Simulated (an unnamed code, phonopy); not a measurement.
# LiCl: free energy at 300 K against volume, fitted and tested on a withheld row

The database entry behind the starting cell differs from later determinations by our own check (0.1 to 0.3 % short, probably kX units), so it need not match the best structure at ambient conditions.

System: LiCl, 1 Li and 1 Cl in the cell, space group Fm-3m. From the study “LiCl (Fm-3m): a volume series of phonon spectra”.

Method: DFT LDA, scalar-relativistic, plane waves, PAW (unnamed code). Settings shared by all rows: cutoff 420 eV.

Results; the value marked ? is withheld:

```csv
volume (Å³/atom),free energy at 300 K (meV/atom)
14.832,?
15.062,4.08
15.291,1.32
15.521,-0.58
15.75,-1.69
16.056,-2.07
```

**Question.** Fit the rows given and predict the free energy at 300 K at volume = 14.832 Å³/atom.

**Law.** Energy against volume follows the Birch–Murnaghan form, which is a polynomial in the Eulerian strain: second order (which fixes B′ at 4), a parabola in t = (V/15.521)^(−2/3) − 1. In symbols, E = c0 + c1 t + c2 t², with free energy at 300 K in meV/atom.

**Fit.** Least squares on 5 rows gives c0 = -0.58024, c1 = 152.496 and c2 = 3848.6.

```csv
volume (Å³/atom),t,computed,fit,computed − fit
15.062,0.020214,4.08,4.075,0.005
15.291,0.010003,1.32,1.330,-0.010
15.521,0,-0.58,-0.580,0.000
15.75,-0.0097168,-1.69,-1.699,0.009
16.056,-0.022339,-2.07,-2.066,-0.004
```

The slope vanishes at t = -0.01981, so the minimum lies at V = 15.521 × (1 + t)^(−3/2) = 15.99 Å³/atom. There B = V d²E/dV² = (4/9)(1 + t)² (d²E/dt²) / V = 32.9 GPa.

**Prediction.** At volume = 14.832 Å³/atom, t = 0.030734, so the law predicts 7.742 meV/atom. The computed value is 7.79 meV/atom, 0.048 above the prediction. The row lies beyond the fitted rows, so this is an extrapolation. The miss is 7.3 times the rms residual of the fit, 0.007.

Wall times in the study that this comes from, which may hold more runs than are used here (unnamed code, LDA, LiCl, 2 atoms, cutoff 420 eV), all on 4 threads of Arm Neoverse V1, shared host:

| run | k-mesh | q-mesh | runs | wall time |
| --- | --- | --- | --- | --- |
| SCF | 6×6×6 | – | 1 | 0.28 s |
| cell relaxation | 8×8×8 | – | 3 | 0.56 to 1.3 s each |
| DFPT phonons | 8×8×8 | 4×4×4 | 6 | 24 to 26 s each |
| SCF | 8×8×8 | – | 5 | 0.32 to 0.38 s each |

[Logs are printed without paths, hosts, clocks, repeated set-up lines and the standing remarks that a program may print on its own settings, such as how far it seeks lower states.]

[Hosts, paths, dates, database ids (printed as entryN), source tags and the programs' standing remarks are cut or masked in the printed files.]

[A step with changed settings may run another functional than the one named; its input shows which.]
